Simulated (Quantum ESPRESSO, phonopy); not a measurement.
## NaI: highest at Gamma without the LO-TO term against volume, fitted and tested on a withheld row

System: NaI, 1 Na and 1 I in the cell, space group Fm-3m. From the study “NaI (Fm-3m): a volume series of phonon spectra”.

Method: DFT PBE+D3(BJ), scalar-relativistic, plane waves, GBRV ultrasoft pseudopotentials (Quantum ESPRESSO 7.5). Settings shared by all rows: cutoff 45 Ry. The supercell is 7.6 Å across at its narrowest and was not tested against a larger one: only its own wavevectors are exact, and acoustic branches between them, with the entropy at low temperature, can be off.

Results; the value marked ? is withheld:

| volume (Å³/atom) | highest at Gamma without the LO-TO term (cm⁻¹) |
| --- | --- |
| 31.59 | 134.66 |
| 32.235 | 128.15 |
| 32.88 | 121.90 |
| 33.524 | 115.93 |
| 34.169 | ? |
| 34.975 | 102.44 |

Q: Fit the rows given and predict the highest at Gamma without the LO-TO term at volume = 34.169 Å³/atom.

**Law.** A mode with a constant Grüneisen parameter γ obeys ln ω = const − γ ln V, a straight line in u = ln(V/33.524). In symbols, ln ω = c0 + c1 u, with highest at Gamma without the LO-TO term in cm⁻¹.

**Fit.** Least squares on 5 rows: the means are -0.015131 for u and 4.7883 for ln ω; the sums about the means are Sxx = 0.0060951 and Sxy = -0.0163745. So c1 = Sxy/Sxx = -2.6865 and c0 = 4.7883 − c1 × (-0.015131) = 4.7477.

| volume (Å³/atom) | u | ln ω | computed | fit | computed − fit |
| --- | --- | --- | --- | --- | --- |
| 31.59 | -0.059421 | 4.9028 | 134.66 | 135.278 | -0.618 |
| 32.235 | -0.039209 | 4.8532 | 128.15 | 128.129 | 0.021 |
| 32.88 | -0.019397 | 4.8032 | 121.90 | 121.487 | 0.413 |
| 33.524 | 0 | 4.7530 | 115.93 | 115.319 | 0.611 |
| 34.975 | 0.042372 | 4.6293 | 102.44 | 102.911 | -0.471 |

The slope gives γ = −c1 = 2.69: the frequency falls as the cell expands.

**Prediction.** At volume = 34.169 Å³/atom, u = 0.019057, the fit gives ln ω = 4.6965, so the law predicts 109.563 cm⁻¹. The computed value is 109.95 cm⁻¹, 0.387 above the prediction (0.4 % of it). The row lies between fitted rows, so this is an interpolation.

Wall times in the study that this comes from, which may hold more runs than are used here (PBE+D3(BJ), NaI, cutoff 45 Ry), on shared hosts:

| program | run | atoms | k-mesh | supercell | hardware | runs | wall time |
| --- | --- | --- | --- | --- | --- | --- | --- |
| Quantum ESPRESSO's pw.x | SCF | 2 | 6×6×6 | – | 8 MPI ranks of Arm Neoverse V1 | 7 | 2.7 to 3.5 s each |
| Quantum ESPRESSO's pw.x | cell relaxation | 2 | 6×6×6 | – | 8 MPI ranks of Arm Neoverse V1 | 1 | 16 s |
| Quantum ESPRESSO's d3hess.x | Hessian of the dispersion term | 2 | 6×6×6 | – | 1 thread of Arm Neoverse V1 | 5 | 1.5 to 1.6 s each |
| Quantum ESPRESSO's ph.x | phonons by linear response | 2 | 6×6×6 | – | 8 MPI ranks of Arm Neoverse V1 | 6 | 46 to 51 s each |
| Quantum ESPRESSO's pw.x | SCF | 16 in the unit cell | 3×3×3 | 2×2×2 | 4 MPI ranks of Arm Neoverse V1 | 7 | 2.3 to 2.6 min each |

Each time is that of one step. Some steps read the files of earlier runs, which need not all be listed here.

[Hosts, paths, dates, database ids (printed as entryN), source tags and the programs' standing remarks are cut or masked in the printed files.]

[A step with changed settings may run another functional than the one named; its input shows which.]
